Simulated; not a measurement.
# CdS (Fm-3m): converging a phonon calculation, part 3 of 3

Aim: how dense must the meshes and how high the cutoff be for the phonons of CdS (Fm-3m)?

DFT LDA, scalar-relativistic, plane waves, PAW; PAW set soft_1.

So far, highest frequency on the path or at a solved wavevector (cm⁻¹): step 3 (response at finite wavevector) 286; step 11 (k-mesh 24×24×24, q mesh 2×2×2) 278. The relaxed cell has a = 5.340 Å (conventional setting).

## (14) Another cutoff, cutoff 230 eV, q mesh 2×2×2

The cutoff is set to 230 eV on a small fixed q mesh.

input.yaml

```yaml
crystal:
  lattice:
    - [0.0, 2.6698506486, 2.6698506486]
    - [2.6698506486, 0.0, 2.6698506486]
    - [2.6698506486, 2.6698506486, 0.0]
  atoms:
    - { symbol: Cd, position: [0.0, 0.0, 0.0] }
    - { symbol: S, position: [0.5, 0.5, 0.5] }
kpoints:
  mp_grid: { grid: [16, 16, 16] }
hamiltonian:
  xc: lda
  pseudopotentials: { kind: paw, paw: { folder: soft_1 }, xc_functional: pbe }
scf:
  occupations: { method: methfessel_paxton, width: 0.2 }
output:
  eigenvalues: true
phonons:
  method: dfpt
  qmesh: [2, 2, 2]
  temperatures: { t_max: 1000, t_step: 50 }
  qpath:
    path:
      - [[0.0, 0.0, 0.0], [0.5, 0.0, 0.5], [0.625, 0.25, 0.625]]
      - [[0.375, 0.375, 0.75], [0.0, 0.0, 0.0], [0.5, 0.5, 0.5], [0.5, 0.25, 0.75], [0.5, 0.0, 0.5]]
    npoints: 10
basis:
  ecutwfc: 230
```

Command:

```sh
> dft run input.yaml --threads 4 --pin off --max-ram 10240MiB --backend cpu --events-out ev --progress --plain --runs-dir out
```

Numbers of over 12 decimals in the logs are rounded to 6 here.

Output:

```text
[...]
Crystal: 2 atoms, lattice volume = 38.062 Å³
Basis set: ecut = 230 eV, 307 PW (Γ), exchange–correlation on 40×40×40 points (8 copies of the dense FFT grid, shifted against one another)
Bands: 17, of which v1, the nominal top of the filled ones, is band 13 counted from 1 (12 counted from 0)
Symmetry: 48 space group operations
k-points: 145 of 4096
[...]
SCF iter   1: F=—  HF=-8986.154721 eV  |F-HF|=—  |Δ(HF+E_count)|=         —  Δρ=3.68e-2  dr2=2.39e-1  ethr=3.10e-3  ⟨swp⟩=4.3  Hψ=11508  notcnv=0
[...]
SCF iter   8: F=-8986.052211 eV  HF=-8986.052211 eV  |F-HF|=1.82e-12  |Δ(HF+E_count)|=  5.28e-11  S|Δr|=    0.00e0  Δρ=7.52e-8  dr2=8.14e-13  ethr=1.00e-12  ⟨swp⟩=4.5  Hψ=12073  notcnv=0
SCF 1 converged in 8 iterations: F = -8986.052211 eV  dr2 = 8.14e-13
[...]
SCF iter   3: F=-8986.052211 eV  HF=-8986.052211 eV  |F-HF|=1.82e-12  |Δ(HF+E_count)|=  3.64e-12  S|Δr|=    0.00e0  Δρ=9.76e-8  dr2=2.38e-12  ethr=1.00e-12  ⟨swp⟩=1.0  Hψ=5512  notcnv=0
SCF 2 converged in 3 iterations: F = -8986.052211 eV  dr2 = 2.38e-12
k-points: 349 of 4096 (irreducible under 8 space group operations, time reversal used)
[...]
SCF iter   5: F=-8986.053093 eV  HF=-8986.053093 eV  |F-HF|=1.82e-12  |Δ(HF+E_count)|=  3.17e-10  Δρ=2.33e-7  dr2=1.03e-11  ethr=1.00e-12  ⟨swp⟩=3.6  Hψ=21539  notcnv=0
SCF 3 converged in 5 iterations: F = -8986.053093 eV  dr2 = 1.03e-11
[...]
DFPT response loops at Γ: preconditioner auto → none (the input reference at scf.mixing.eps_inf says where Resta's filter doesn't serve); β = 0.50; Broyden in place of MSR1
[...]
SCF converged after 8 iterations
[...]
Free energy (F): -8986.052211 eV
[...]
Internal energy: -8986.054584 eV  (E = F + TS)
E sigma→0 (E₀):  -8986.052804 eV
Entropy (-TS):   0.002372 eV (1.186 meV/atom)
Fermi energy:    10.753402 eV
Step filling:    the computed levels leave a gap of 0.0174 eV = 0.1 smearing widths at the electron count; against every level under it full and every level over it empty, smearing changes F+E_penalty+E_count by +0.882 meV and its σ→0 estimate by +0.289 meV
[...]
--- Band table (eV; the first three rows and the last of 145) ---
  k-point 0: bands = [... 9 lower, 2.5288, 9.7511, 9.7511, 9.7511, 11.7354, 19.9123, 19.9123, 19.9123]
  k-point 1: bands = [... 9 lower, 2.5167, 9.3437, 9.7782, 9.7782, 12.1500, 19.3901, 19.8520, 19.8520]
  k-point 2: bands = [... 9 lower, 2.5358, 8.5613, 9.8638, 9.8638, 12.9010, 18.5811, 19.5792, 19.5792]
  k-point 144: bands = [... 9 lower, 3.4855, 7.0309, 7.0309, 7.4069, 14.1778, 17.4469, 18.2839, 18.2839]
[...]
ASR residual: 1.223e-5 → 0.000e0 eV/Å²; symmetrization residual: 1.330e-7 eV/Å²
  ASR residual per site (eV/Å²): 3.70e-6 1.22e-5
  Γ frequencies (cm⁻¹): 0.00 0.00 0.00 151.14 151.14 151.14
  Unit cell's response to a homogeneous field, on a k mesh of 16×16×16: 1 representative field direction (Σ response iterations 7)
  ε∞ (high-frequency dielectric tensor):
        9.355681    -0.000000    -0.000000
        0.000000     9.355681    -0.000000
       -0.000000     0.000000     9.355681
  ε⁰ (static dielectric tensor): not given — the deck does not say what the cell's rigid motions are, and on a molecule in a box or a wire the rigid rotations would enter the sum over the modes at Γ. For a crystal or a slab, whose only rigid motions are the translations, set phonons.rigid_motions: translations.
  Born effective charges Z* (e; rows j = field, columns β = displacement):
    site 0:
         2.90180   -0.00000   -0.00000
         0.00000    2.90180   -0.00000
         0.00000    0.00000    2.90180
    site 1:
        -2.90180    0.00000    0.00000
        -0.00000   -2.90180    0.00000
         0.00000   -0.00000   -2.90180
  Z* charge neutrality: 1.505e-5 e pre-enforcement
  k-mesh period / interband length: 60.4 Å / 3.40 Å = 17.79 at k = (0.0000, 0.0000, 0.0000), direct gap 1.984 eV — 14 or more, which is no proof of convergence
  optical modes at Γ without the LO–TO term, one row a degenerate level:
      ω (cm⁻¹)  modes    IR ((D/Å)²/amu)
        151.14      3            23.3628
  optical modes at Γ + LO–TO along q̂ = [1.0000, 0.0000, 0.0000]:
      ω (cm⁻¹)  modes    IR ((D/Å)²/amu)
        151.14      2            15.5752
        263.61      1             7.7876
  optical modes at Γ + LO–TO along q̂ = [0.0000, 1.0000, 0.0000]:
      ω (cm⁻¹)  modes    IR ((D/Å)²/amu)
        151.14      2            15.5752
        263.61      1             7.7876
  optical modes at Γ + LO–TO along q̂ = [0.0000, 0.0000, 1.0000]:
      ω (cm⁻¹)  modes    IR ((D/Å)²/amu)
        151.14      2            15.5752
        263.61      1             7.7876
--- Phonons (arbitrary-q DFPT): 3 irreducible q on the 2×2×2 mesh ---
[...]
interpolated dispersion: 63 rows × 6 modes
[...]
```

Elapsed: 43 s, on 4 threads of Arm Neoverse V2, shared host; peak memory 1 GiB.

The run finished; it serves as a test, and its numbers are not taken as the result.

## (15) Another cutoff, cutoff 290 eV, q mesh 2×2×2

The cutoff is set to 290 eV on a small fixed q mesh.

input.yaml, as its differences from that of step 14:

```diff
@@ -27,2 +27,2 @@
 basis:
-  ecutwfc: 230
+  ecutwfc: 290
```

Output:

```text
[...]
Crystal: 2 atoms, lattice volume = 38.062 Å³
Basis set: ecut = 290 eV, 411 PW (Γ), exchange–correlation on 48×48×48 points (8 copies of the dense FFT grid, shifted against one another)
Bands: 17, of which v1, the nominal top of the filled ones, is band 13 counted from 1 (12 counted from 0)
Symmetry: 48 space group operations
k-points: 145 of 4096
[...]
SCF iter   1: F=—  HF=-8988.449821 eV  |F-HF|=—  |Δ(HF+E_count)|=         —  Δρ=2.39e-2  dr2=1.58e-1  ethr=3.10e-3  ⟨swp⟩=5.6  Hψ=11930  notcnv=0
[...]
SCF iter   9: F=-8988.409070 eV  HF=-8988.409070 eV  |F-HF|=3.64e-12  |Δ(HF+E_count)|=  1.09e-11  S|Δr|=    0.00e0  Δρ=1.03e-7  dr2=1.32e-12  ethr=1.00e-12  ⟨swp⟩=5.0  Hψ=9667  notcnv=0
SCF 1 converged in 9 iterations: F = -8988.409070 eV  dr2 = 1.32e-12
[...]
SCF iter   3: F=-8988.409070 eV  HF=-8988.409070 eV  |F-HF|=5.46e-12  |Δ(HF+E_count)|=  7.28e-12  S|Δr|=    0.00e0  Δρ=1.58e-7  dr2=5.51e-12  ethr=1.00e-12  ⟨swp⟩=1.8  Hψ=6271  notcnv=0
SCF 2 converged in 3 iterations: F = -8988.409070 eV  dr2 = 5.51e-12
[...]
SCF converged after 9 iterations
[...]
Free energy (F): -8988.409070 eV
[...]
Internal energy: -8988.411389 eV  (E = F + TS)
E sigma→0 (E₀):  -8988.409650 eV
Entropy (-TS):   0.002319 eV (1.159 meV/atom)
Fermi energy:    10.775742 eV
[...]
--- Band table (eV; the first three rows and the last of 145) ---
  k-point 0: bands = [... 9 lower, 2.8363, 9.7479, 9.7479, 9.7479, 11.7174, 19.8557, 19.8557, 19.8557]
  k-point 1: bands = [... 9 lower, 2.8442, 9.3397, 9.7799, 9.7799, 12.1200, 19.3498, 19.8251, 19.8251]
  k-point 2: bands = [... 9 lower, 2.8681, 8.5568, 9.8718, 9.8718, 12.8747, 18.5480, 19.5314, 19.5314]
  k-point 144: bands = [... 9 lower, 3.8027, 7.0397, 7.0397, 7.4342, 14.1898, 17.3669, 18.2597, 18.2597]
[...]
ASR residual: 1.223e-5 → 0.000e0 eV/Å²; symmetrization residual: 5.540e-7 eV/Å²
  ASR residual per site (eV/Å²): 3.90e-6 1.22e-5
  Γ frequencies (cm⁻¹): 0.00 0.00 0.00 153.97 153.97 153.97
--- Phonons (arbitrary-q DFPT): 3 irreducible q on the 2×2×2 mesh ---
[...]
interpolated dispersion: 62 rows × 6 modes
[...]
```

The job ended after 41 s (4 threads; peak memory 1.2 GiB; 2.6 min of CPU time).

The run finished; it serves as a test, and its numbers are not taken as the result.

## (16) Another cutoff, cutoff 360 eV, q mesh 2×2×2

The cutoff is set to 360 eV on a small fixed q mesh.

input.yaml, as its differences from that of step 15:

```diff
@@ -27,2 +27,2 @@
 basis:
-  ecutwfc: 290
+  ecutwfc: 360
```

Output:

```text
[...]
Crystal: 2 atoms, lattice volume = 38.062 Å³
Basis set: ecut = 360 eV, 609 PW (Γ), exchange–correlation on 48×48×48 points (8 copies of the dense FFT grid, shifted against one another)
Bands: 17, of which v1, the nominal top of the filled ones, is band 13 counted from 1 (12 counted from 0)
Symmetry: 48 space group operations
k-points: 145 of 4096
[...]
k-point 144: bands = [... 9 lower, 3.8300, 7.0433, 7.0433, 7.4389, 14.1882, 17.3373, 18.2455, 18.2455]
[...]
ASR residual: 7.711e-5 → 0.000e0 eV/Å²; symmetrization residual: 5.684e-7 eV/Å²
  ASR residual per site (eV/Å²): 2.75e-5 7.71e-5
  Γ frequencies (cm⁻¹): 0.00 0.00 0.00 151.83 151.83 151.83
--- Phonons (arbitrary-q DFPT): 3 irreducible q on the 2×2×2 mesh ---
[...]
interpolated dispersion: 62 rows × 6 modes
[...]
[key lines of the parts left out:]
SCF converged after 9 iterations
Free energy (F): -8988.553958 eV
Fermi energy:    10.783987 eV
```

The job ended after 46 s (4 threads; peak memory 1.5 GiB; 2.9 min of CPU time).

Frequencies (cm⁻¹) solved at each irreducible wavevector; negative means imaginary. Frequencies by wavevector, by row:

```csv
q in reciprocal lattice units,star,mode 1,mode 2,mode 3,mode 4,mode 5,mode 6
0 0 0,1,0,0,0,151.8,151.8,151.8
0 0 -0.5,4,-71.5,-71.5,94.3,94.3,157.8,277.9
0 -0.5 -0.5,3,56.2,56.2,86,208.5,208.5,263.4
```

The highest optical mode at the zone centre (no LO-TO term) is 151.8 cm⁻¹, +0.0 cm⁻¹ against the base run.

## (17) Another cutoff, cutoff 550 eV, q mesh 2×2×2

The cutoff is set to 550 eV on a small fixed q mesh.

input.yaml, as its differences from that of step 16:

```diff
@@ -27,2 +27,2 @@
 basis:
-  ecutwfc: 360
+  ecutwfc: 550
```

Output:

```text
[...]
Crystal: 2 atoms, lattice volume = 38.062 Å³
Basis set: ecut = 550 eV, 1139 PW (Γ), exchange–correlation on 60×60×60 points (8 copies of the dense FFT grid, shifted against one another)
Bands: 17, of which v1, the nominal top of the filled ones, is band 13 counted from 1 (12 counted from 0)
Symmetry: 48 space group operations
k-points: 145 of 4096
[...]
k-point 144: bands = [... 9 lower, 3.8289, 7.0431, 7.0431, 7.4385, 14.1872, 17.3342, 18.2415, 18.2415]
[...]
ASR residual: 2.332e-5 → 0.000e0 eV/Å²; symmetrization residual: 1.700e-6 eV/Å²
  ASR residual per site (eV/Å²): 2.33e-5 1.69e-5
  Γ frequencies (cm⁻¹): 0.00 0.00 0.00 151.79 151.79 151.79
--- Phonons (arbitrary-q DFPT): 3 irreducible q on the 2×2×2 mesh ---
[...]
interpolated dispersion: 62 rows × 6 modes
[...]
[key lines of the parts left out:]
SCF converged after 9 iterations
Free energy (F): -8988.559002 eV
Fermi energy:    10.783578 eV
```

The job ended after 84 s (4 threads; peak memory 2.2 GiB).

The highest optical mode at the zone centre (no LO-TO term) is 151.8 cm⁻¹, -0.0 cm⁻¹ against the base run.

## (18) The ladder

Times are for 4 threads of Arm Neoverse V2, shared host. Results by setting:

```csv
no.,run,sum-rule residual before enforcement (eV/Å²),lowest frequency on the path (cm⁻¹),zero point energy (eV/cell),share of modes left out,highest frequency on the path or at a solved wavevector (cm⁻¹),time,memory (GiB)
1,dispersion,1.01e-4,-71.71,0.05270,0.007896,286.4,7.8 min,5.2
2,q series,1.01e-4,-71.71,0.04725,0.03715,277.8,67 s,1.7
3,cut series,7.71e-5,-71.52,0.04727,0.03665,277.9,46 s,1.5
4,cut series,2.33e-5,-71.65,0.04725,0.03715,277.8,84 s,2.2
```

The runs together. Phonon density of states against wavenumber; read off at these points; values in 1/cm⁻¹/cell:

```csv
wavenumber (cm⁻¹),dispersion,q series,cut series (3),cut series (4)
-72,0,3.0e-5,2.0e-5,2.0e-5
-52,7.9e-4,0.00269,0.00267,0.00268
-38,5.7e-4,0.00336,0.00332,0.00335
-18,6.8e-4,0.0034,0.00336,0.00339
-2,8.1e-4,0.00399,0.00397,0.00398
18,0.00146,0.00719,0.00721,0.00719
38,0.00518,0.0131,0.0131,0.0131
52,0.0190,0.0242,0.0242,0.0242
72,0.0538,0.0314,0.0314,0.0314
78,0.0597,0.0363,0.0363,0.0363
88,0.0503,0.0480,0.0481,0.0481
108,0.0266,0.0205,0.0205,0.0205
118,0.0386,0.0182,0.0183,0.0182
128,0.0201,0.0241,0.0241,0.0241
132,0.0361,0.0308,0.0308,0.0308
142,0.0158,0.0185,0.0185,0.0185
162,0.0143,0.0208,0.0208,0.0208
178,0.0157,0.0181,0.0181,0.0181
198,0.0182,0.0155,0.0155,0.0155
202,0.0192,0.0156,0.0156,0.0156
218,0.0138,0.0133,0.0133,0.0132
232,0.0120,0.0110,0.0109,0.0110
252,0.0162,0.0241,0.0242,0.0241
258,0.0464,0.0164,0.0164,0.0164
268,0.0260,0.00835,0.00837,0.00835
288,2.5e-4,-,-,-
```

The runs together, line Cd. Table of partial phonon density of states, Cd by wavenumber; read off at these points; values in 1/cm⁻¹/cell:

```csv
wavenumber (cm⁻¹),dispersion,q series,cut series (3),cut series (4)
-60.0,0,5.8e-5,5.8e-5,5.8e-5
-40.0,2.0e-5,3.2e-4,3.1e-4,3.1e-4
-20.0,1.0e-5,9.4e-4,9.1e-4,9.3e-4
0.0,4.8e-5,3.9e-4,3.6e-4,3.6e-4
20.0,3.7e-4,0.00351,0.00354,0.00351
40.0,0.00337,0.00674,0.00673,0.00673
60.0,0.0285,0.0297,0.0297,0.0297
77.6,0.0501,0.0311,0.0311,0.0311
80.0,0.0472,0.0376,0.0377,0.0374
84.9,0.0440,0.0476,0.0477,0.0476
100.0,0.0180,0.0339,0.0340,0.0340
120.0,0.0261,0.0117,0.0117,0.0117
140.0,0.0119,0.0111,0.0111,0.0111
160.0,0.00164,0.00961,0.00966,0.00960
180.0,0.00134,0.00270,0.00273,0.00272
200.0,0.00132,0.00179,0.00179,0.00179
220.0,7.8e-4,8.1e-4,8.0e-4,8.0e-4
240.0,4.8e-4,8.2e-4,8.1e-4,8.2e-4
260.0,0.00170,3.0e-4,3.0e-4,3.0e-4
280.0,5.3e-4,4.9e-7,5.2e-7,5.2e-7
300.0,0,-,-,-
```

## (19) What came out

- mean frequency, q mesh 3×3×3: 141 cm⁻¹
- highest optical mode at the zone centre (no LO-TO term), k-mesh 6×6×6: 156 cm⁻¹
- highest optical mode at the zone centre (no LO-TO term), k-mesh 8×8×8: 153 cm⁻¹
- highest optical mode at the zone centre (no LO-TO term), k-mesh 12×12×12: 152 cm⁻¹
- highest optical mode at the zone centre (no LO-TO term), k-mesh 16×16×16: 152 cm⁻¹
- highest optical mode at the zone centre (no LO-TO term), k-mesh 24×24×24: 152 cm⁻¹
- highest optical mode at the zone centre (no LO-TO term), cutoff 170 eV: 168 cm⁻¹
- highest optical mode at the zone centre (no LO-TO term), cutoff 230 eV: 151 cm⁻¹
- highest optical mode at the zone centre (no LO-TO term), cutoff 290 eV: 154 cm⁻¹
- highest optical mode at the zone centre (no LO-TO term), cutoff 360 eV: 152 cm⁻¹
- highest optical mode at the zone centre (no LO-TO term), cutoff 550 eV: 152 cm⁻¹

**Reading.** The base run has imaginary modes (down to 72i cm⁻¹), and the series also tests whether they stay. Over the whole q mesh series, coarse runs included, the lowest frequency on the path runs from -71.7 to 0.0 cm⁻¹; the two finest runs still differ by up to 71.7 cm⁻¹, so convergence is not shown. The k mesh changes along this series too, so part of the change is its. Over the whole k mesh series, coarse runs included, the lowest mode on the q mesh (acoustic modes at Γ apart) runs from -133.4 to -58.7 cm⁻¹; from 16×16×16 on all solved modes stay within 1.6 cm⁻¹ of the finest run (24×24×24), against a tolerance of 2.8. Over the whole cutoff series, coarse runs included, the lowest mode on the q mesh (acoustic modes at Γ apart) runs from -71.7 to -36.0 cm⁻¹; from 360 eV on all solved modes stay within 0.1 cm⁻¹ of the finest run (550 eV), against a tolerance of 2.8. All runs share the cell relaxed at the base settings, which is not exactly at rest under another k mesh or cutoff. With no gap, or one that is small against the smearing, the frequencies hang on the k mesh and the smearing, most of all near Kohn anomalies. A semilocal functional can close a gap that the real compound would have, so the metallic treatment may be an artefact of the level. The PAW files were made for PBE and serve the other functionals too. These are harmonic frequencies at zero temperature: anharmonic shifts, linewidths and thermal expansion are left out.

[Logs are printed without paths, hosts, clocks, repeated set-up lines and the standing remarks that a program may print on its own settings, such as how far it seeks lower states.]

[Hosts, paths, dates, database ids (printed as entryN), source tags and the programs' standing remarks are cut or masked in the printed files.]
